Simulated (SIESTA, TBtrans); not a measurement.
# Green-function transport: point contact of two Pt(111) tips, apexes (Pt and Pt) 2.66 Å apart as built, 3 x 3 cell, first of a series, part 4 of 4

The experiment to be met: the conductance histogram of clean platinum break junctions at 4.2 K has a large peak at 1.4 to 1.8 G0, from contacts of one atom (Measurement of the conductance of a hydrogen molecule (2002), arXiv cond-mat/0208407). Aim: the trend of the conductance over a series that starts from point contact of two Pt(111) tips, apexes (Pt and Pt) 2.66 Å apart as built, 3 x 3 cell. The current runs along the third cell vector; the first and last atoms are layers of the leads.

SIESTA 5.4.2 and TBtrans 5.4.2; LDA, numerical atomic orbitals (SZP), PseudoDojo norm-conserving files converted to PSML; Green functions with half-infinite leads (the session's first sound run).

So far, conductance (G₀): step 4 (transmission at zero bias, case apex distance 2.66 Å) 1.88; step 6 (another cell, case apex distance 2.81 Å) 2.09; step 8 (another cell, case apex distance 3.21 Å) 2.32; step 10 (another cell, case apex distance 3.71 Å) 1.49; step 12 (another cell, case apex distance 4.31 Å) 0.430.

**13. The junction at zero bias, case apex distance 5.01 Å**

This step: LDA, numerical atomic orbitals (SZP), PseudoDojo norm-conserving files converted to PSML; periodic run of the junction (SIESTA 5.4.2).

Changed here: apex distance 5.01 Å.

The input, DEV.fdf:

```
SystemLabel DEV
NumberOfAtoms 71
NumberOfSpecies 1
%block ChemicalSpeciesLabel
  1 78 Pt
%endblock ChemicalSpeciesLabel
LatticeConstant 1.0 Ang
%block LatticeVectors
  8.421642 0.000000 0.000000
  4.210821 7.293356 0.000000
  0.000000 0.000000 27.701598
%endblock LatticeVectors
AtomicCoordinatesFormat Ang
%block AtomicCoordinatesAndAtomicSpecies
  0.000000 0.000000 1.146040 1
  1.403607 2.431119 1.146040 1
  2.807214 4.862237 1.146040 1
  2.807214 0.000000 1.146040 1
  4.210821 2.431119 1.146040 1
  5.614428 4.862237 1.146040 1
  5.614428 0.000000 1.146040 1
  7.018035 2.431119 1.146040 1
  8.421642 4.862237 1.146040 1
  1.403607 0.810373 3.438121 1
  2.807214 3.241491 3.438121 1
  4.210821 5.672610 3.438121 1
  4.210821 0.810373 3.438121 1
  5.614428 3.241491 3.438121 1
  7.018035 5.672610 3.438121 1
  7.018035 0.810373 3.438121 1
  8.421642 3.241491 3.438121 1
  9.825249 5.672610 3.438121 1
  2.807214 1.620746 5.730201 1
  4.210821 4.051864 5.730201 1
  5.614428 6.482983 5.730201 1
  5.614428 1.620746 5.730201 1
  7.018035 4.051864 5.730201 1
  8.421642 6.482983 5.730201 1
  8.421642 1.620746 5.730201 1
  9.825249 4.051864 5.730201 1
  11.228856 6.482983 5.730201 1
  4.210821 2.431119 8.022282 1
  5.614428 4.862237 8.022282 1
  7.018035 2.431119 8.022282 1
  5.614428 3.241491 10.199759 1
  5.614428 3.241491 15.209759 1
  4.210821 2.431119 17.387235 1
  5.614428 4.862237 17.387235 1
  7.018035 2.431119 17.387235 1
  2.807214 1.620746 19.679316 1
  4.210821 4.051864 19.679316 1
  5.614428 6.482983 19.679316 1
  5.614428 1.620746 19.679316 1
  7.018035 4.051864 19.679316 1
  8.421642 6.482983 19.679316 1
  8.421642 1.620746 19.679316 1
  9.825249 4.051864 19.679316 1
  11.228856 6.482983 19.679316 1
  0.000000 0.000000 21.971396 1
  1.403607 2.431119 21.971396 1
  2.807214 4.862237 21.971396 1
  2.807214 0.000000 21.971396 1
  4.210821 2.431119 21.971396 1
  5.614428 4.862237 21.971396 1
  5.614428 0.000000 21.971396 1
  7.018035 2.431119 21.971396 1
  8.421642 4.862237 21.971396 1
  1.403607 0.810373 24.263477 1
  2.807214 3.241491 24.263477 1
  4.210821 5.672610 24.263477 1
  4.210821 0.810373 24.263477 1
  5.614428 3.241491 24.263477 1
  7.018035 5.672610 24.263477 1
  7.018035 0.810373 24.263477 1
  8.421642 3.241491 24.263477 1
  9.825249 5.672610 24.263477 1
  2.807214 1.620746 26.555557 1
  4.210821 4.051864 26.555557 1
  5.614428 6.482983 26.555557 1
  5.614428 1.620746 26.555557 1
  7.018035 4.051864 26.555557 1
  8.421642 6.482983 26.555557 1
  8.421642 1.620746 26.555557 1
  9.825249 4.051864 26.555557 1
  11.228856 6.482983 26.555557 1
%endblock AtomicCoordinatesAndAtomicSpecies
XC.Functional LDA
XC.Authors PW92
PAO.BasisSize SZP
PAO.EnergyShift 0.01 Ry
PAO.SplitNorm 0.15
Mesh.Cutoff 300 Ry
ElectronicTemperature 300 K
Spin non-polarized
MaxSCFIterations 200
SCF.MustConverge true
SCF.DM.Tolerance 0.0001
SCF.H.Tolerance 0.001 eV
SCF.Mixer.Method Pulay
SCF.Mixer.Weight 0.05
SCF.Mixer.History 10
WriteMullikenPop 1
%block kgrid.MonkhorstPack
  4 0 0 0.0
  0 4 0 0.0
  0 0 2 0.0
%endblock kgrid.MonkhorstPack
%block TS.Elecs
  Left
  Right
%endblock TS.Elecs
%block TS.Elec.Left
  HS ELEC.TSHS
  chemical-potential Left
  semi-inf-direction -A3
  electrode-position 1
  bulk false
  Eta 0.0001 eV
  Out-of-core true
  tbt.Out-of-core false
%endblock TS.Elec.Left
%block TS.Elec.Right
  HS ELEC.TSHS
  chemical-potential Right
  semi-inf-direction +A3
  electrode-position end -1
  bulk false
  Eta 0.0001 eV
  Out-of-core true
  tbt.Out-of-core false
%endblock TS.Elec.Right
%block TS.ChemPots
  Left
  Right
%endblock TS.ChemPots
%block TS.ChemPot.Left
  mu V/2
  contour.eq
    begin
      C-Left
      T-Left
    end
%endblock TS.ChemPot.Left
%block TS.Contour.C-Left
  part circle
  from -120.0 eV + V/2 to -10 kT + V/2
  points 40
  method g-legendre
%endblock TS.Contour.C-Left
%block TS.Contour.T-Left
  part tail
  from prev to inf
  points 10
  method g-fermi
%endblock TS.Contour.T-Left
%block TS.ChemPot.Right
  mu -V/2
  contour.eq
    begin
      C-Right
      T-Right
    end
%endblock TS.ChemPot.Right
%block TS.Contour.C-Right
  part circle
  from -120.0 eV - V/2 to -10 kT - V/2
  points 40
  method g-legendre
%endblock TS.Contour.C-Right
%block TS.Contour.T-Right
  part tail
  from prev to inf
  points 10
  method g-fermi
%endblock TS.Contour.T-Right
TS.Elecs.Neglect.Principal true
TS.Contours.Eq.Pole 2.5 eV
%block TS.Contours.nEq
  neq
%endblock TS.Contours.nEq
%block TS.Contour.nEq.neq
  part line
  from -|V|/2 - 5 kT to |V|/2 + 5 kT
  delta 0.02 eV
  method mid-rule
%endblock TS.Contour.nEq.neq
SaveElectrostaticPotential true
DM.UseSaveDM true
SolutionMethod diagon
TS.HS.Save true
```

On the command line:

```console
$ OMP_NUM_THREADS=1 mpirun -n 4 siesta DEV.fdf > s5.scf0.out
```

The program printed:

```text
[...]
initatomlists: Number of atoms, orbitals, and projectors:     71   923  2272
siesta: k-grid: Number of k-points = 23
Attempting to read DM from file... Failed...
InitMesh: MESH = 80 x 80 x 300 = 1920000
[...]
iscf     Eharris(eV)        E_KS(eV)     FreeEng(eV)     dDmax    Ef(eV) dHmax(eV)
[...]
scf:   28  -252356.472712  -252356.472728  -252356.862463  0.000092 -3.299558  0.005828
   scf:   29  -252356.472693  -252356.472711  -252356.862465  0.000039 -3.299672  0.003258
   scf:   30  -252356.472674  -252356.472693  -252356.862467  0.000083 -3.299699  0.001558
   scf:   31  -252356.472724  -252356.472709  -252356.862467  0.000037 -3.299736  0.000810
[...]
SCF Convergence by DM+H criterion
max |DM_out - DM_in|         :     0.0000373314
max |H_out - H_in|      (eV) :     0.0008103996
SCF cycle converged after 31 iterations
siesta:         Total = -252356.472709
siesta:         Fermi =      -3.299736
dhscf: Vacuum level (max, mean) =    1.754293    1.116093 eV
Job completed
```

Run time: 16 min. Hardware: 4 MPI ranks of Arm Neoverse V1, shared host; peak memory 1.4 GiB.

The largest force on an atom between the electrode layers is 4.2 eV/Å, so this geometry lies far from its minimum at this level.

**14. T(E) at 0 V, case apex distance 5.01 Å**

This step: LDA, numerical atomic orbitals (SZP), PseudoDojo norm-conserving files converted to PSML; Hamiltonian of the periodic cell between leads' self-energies (TBtrans 5.4.2).

The input, TBT.fdf:

```
TS.Voltage 0 eV
TBT.HS DEV.TSHS
%block TBT.k
  4 0 0 0.0
  0 4 0 0.0
  0 0 1 0.0
%endblock TBT.k
%block TBT.Contour.line
  from -1.02 eV to 1.02 eV
  delta 0.04 eV
  method mid-rule
%endblock TBT.Contour.line
TBT.T.Bulk true
TBT.DOS.Gf true
TBT.T.Eig 3
TBT.Elecs.Eta 0.0001 eV
%include DEV.fdf
```

On the command line:

```console
$ OMP_NUM_THREADS=1 mpirun -n 4 tbtrans TBT.fdf > s5.tbt0.out
```

The program printed:

```text
[set-up: chosen lines alone; mixer, timer, moment and ruler lines and repeats of a warning are left out throughout]
                           *  WELCOME TO TBtrans  *
reinit: Reading from file TBT.fdf
reinit: System Label: DEV
tbt: Number of transport k-points = 10
tbt: Electronic temperature (reference)             =  300.0000 K
tbt: No applied bias
tbt:           >> Electrodes <<
tbt: >> Left
tbt:   Chemical shift                               =    0.000000 eV
tbt:   Electronic temperature                       =  300.000000 K
[...]
tbt:   Electronic temperature                       =  300.000000 K
tbt:   Electrode self-energy imaginary Eta          =  0.1000E-03 eV
ts:              >> TBtrans contour <<
 Left principal cell is perfect!
 Right principal cell is perfect!
Region (17): [A]-device
  [ 28 -- 44 ]
  [ 1 -- 27 ]
  [ 28 -- 31 ]
  [ 45 -- 71 ]
  [ 33 -- 44 ]
Region (4): [TRI] device region
tbt: [memory] sum of electrode and sparse: 31.145 MB
tbt: Estimated file size of DEV.TBT.nc: 1.818 MB
[...]
Currents (ensure entire Fermi function window):
Left -> Right, V [V] / I [A]:  0.00000     V /  0.00000     A
Left -> Right, V [V] / P [W]:  0.00000     V /  0.00000     W
```

Elapsed: 9.8 min, on 4 MPI ranks; peak memory 0.42 GiB.

One spin. Transmission against energy, zero at the Fermi level:

| energy (eV) | transmission |
| --- | --- |
| -1.000 | 0.0261 |
| -0.960 | 0.0199 |
| -0.880 | 0.0164 |
| -0.840 | 0.0115 |
| -0.800 | 0.00923 |
| -0.720 | 0.0107 |
| -0.680 | 0.0148 |
| -0.640 | 0.0199 |
| -0.560 | 0.0231 |
| -0.520 | 0.0238 |
| -0.440 | 0.0200 |
| -0.400 | 0.0168 |
| -0.360 | 0.0167 |
| -0.280 | 0.0186 |
| -0.240 | 0.0228 |
| -0.200 | 0.0240 |
| -0.120 | 0.0204 |
| -0.080 | 0.0273 |
| -0.040 | 0.0400 |
| 0.000 | 0.0512 |
| 0.040 | 0.0892 |
| 0.080 | 0.108 |
| 0.120 | 0.0968 |
| 0.200 | 0.0719 |
| 0.240 | 0.0664 |
| 0.280 | 0.0593 |
| 0.360 | 0.0518 |
| 0.400 | 0.0516 |
| 0.440 | 0.0521 |
| 0.520 | 0.0509 |
| 0.560 | 0.0542 |
| 0.640 | 0.0599 |
| 0.680 | 0.0629 |
| 0.720 | 0.0642 |
| 0.800 | 0.0664 |
| 0.840 | 0.0674 |
| 0.880 | 0.0689 |
| 0.960 | 0.0727 |
| 1.000 | 0.0750 |

The conductance is 0.0592 G0, 0.032 times that of the case apex distance 2.66 Å. That is a thermal mean; T at the Fermi level itself gives 0.0512 G0. The largest eigenchannels at the Fermi level pass 0.049, 0.0011 and 6.4e-4 (means over the transverse mesh).

**15. Comparing the runs**

The series side by side:

| case | conductance (G₀) |
| --- | --- |
| apex distance 2.66 Å | 1.879 |
| apex distance 2.81 Å | 2.094 |
| apex distance 3.21 Å | 2.317 |
| apex distance 3.71 Å | 1.493 |
| apex distance 4.31 Å | 0.4304 |
| apex distance 5.01 Å | 0.05923 |

The runs together. The transmission by energy, zero at the Fermi level:

| energy (eV) | apex distance 2.66 Å | apex distance 2.81 Å | apex distance 3.21 Å | apex distance 3.71 Å | apex distance 4.31 Å | apex distance 5.01 Å |
| --- | --- | --- | --- | --- | --- | --- |
| -1.000 | 2.17 | 1.43 | 0.809 | 0.802 | 0.234 | 0.0261 |
| -0.840 | 2.64 | 2.23 | 1.10 | 0.492 | 0.130 | 0.0115 |
| -0.800 | 2.74 | 2.50 | 0.999 | 0.399 | 0.107 | 0.00923 |
| -0.720 | 2.58 | 2.68 | 1.16 | 0.459 | 0.124 | 0.0107 |
| -0.600 | 2.65 | 2.61 | 1.94 | 0.740 | 0.195 | 0.0184 |
| -0.560 | 2.36 | 2.22 | 1.53 | 0.715 | 0.226 | 0.0231 |
| -0.440 | 2.29 | 1.94 | 1.14 | 0.540 | 0.174 | 0.0200 |
| -0.280 | 2.61 | 2.57 | 1.49 | 0.589 | 0.169 | 0.0186 |
| -0.160 | 2.37 | 2.60 | 1.97 | 0.734 | 0.189 | 0.0208 |
| 0.000 | 1.81 | 2.01 | 2.29 | 1.70 | 0.454 | 0.0512 |
| 0.120 | 2.27 | 2.27 | 1.46 | 0.891 | 0.447 | 0.0968 |
| 0.160 | 2.15 | 1.89 | 1.25 | 0.854 | 0.445 | 0.0794 |
| 0.280 | 1.26 | 1.17 | 1.01 | 0.751 | 0.349 | 0.0593 |
| 0.440 | 1.09 | 1.06 | 0.911 | 0.640 | 0.290 | 0.0521 |
| 0.560 | 1.09 | 1.05 | 0.891 | 0.630 | 0.292 | 0.0542 |
| 0.720 | 1.08 | 1.04 | 0.913 | 0.677 | 0.330 | 0.0642 |
| 0.840 | 1.07 | 1.04 | 0.911 | 0.683 | 0.337 | 0.0674 |
| 1.000 | 1.08 | 1.04 | 0.928 | 0.714 | 0.364 | 0.0750 |

**16. Trend over the series**

This step: conductance over a series of junctions (SIESTA post-processed).

The members are gathered to read the trend.

Table of conductance by apex distance:

| apex distance (Å) | conductance (G0 = 2e²/h, a cell) |
| --- | --- |
| 2.660 | 1.88 |
| 2.810 | 2.09 |
| 3.210 | 2.32 |
| 3.710 | 1.49 |
| 4.310 | 0.430 |
| 5.010 | 0.0592 |

**17. Results**

| Quantity | Value |
| --- | --- |
| conductance, apex distance 2.66 Å | 1.88 G₀ |
| conductance, apex distance 5.01 Å | 0.0592 G₀ |

The conductance goes from 1.88 to 0.0592 G0 as the apex distance goes from 2.66 to 5.01 Å, not monotonically: its largest value, 2.32 G0, lies at 3.21 and its least, 0.0592 G0, at 5.01. Against the experiment, the case apex distance 2.81 Å gives 2.09 G0, which is higher. A histogram averages over many geometries, of which this is one. The geometry stands as built, unrelaxed; at zero bias the first case bears forces up to 2.4 eV/Å on atoms away from the electrode layers. The gap nears the reach of the confined orbitals, which cut the vacuum tails short, so tunnelling comes out too weak there. The lower face lies in the electrode layer itself, so the junction's own Hamiltonian is kept there and the leads enter by their self-energies alone. In the case apex distance 4.31 Å T(E) doesn't run one way near the Fermi level; it lies from 0.26 to 0.51 within 0.08 eV. The transverse mesh and the energy step were not refined, so the conductance is not shown to be converged. Spin-orbit coupling is left out. Of the session's 20 records, 6 are not shown: repeated electrode runs and relaxations, cycles of the same form as earlier ones, some side tests of settings, or summaries that rest on unsound runs.

[Logs are printed without paths, hosts, clocks, repeated set-up lines and the standing remarks that a program may print on its own settings, such as how far it seeks lower states.]

[Hosts, paths, dates, database ids (printed as entryN), source tags and the programs' standing remarks are cut or masked in the printed files.]

[The hand estimate by Mott's formula is printed only where it lies within 25 % of the full integral.]
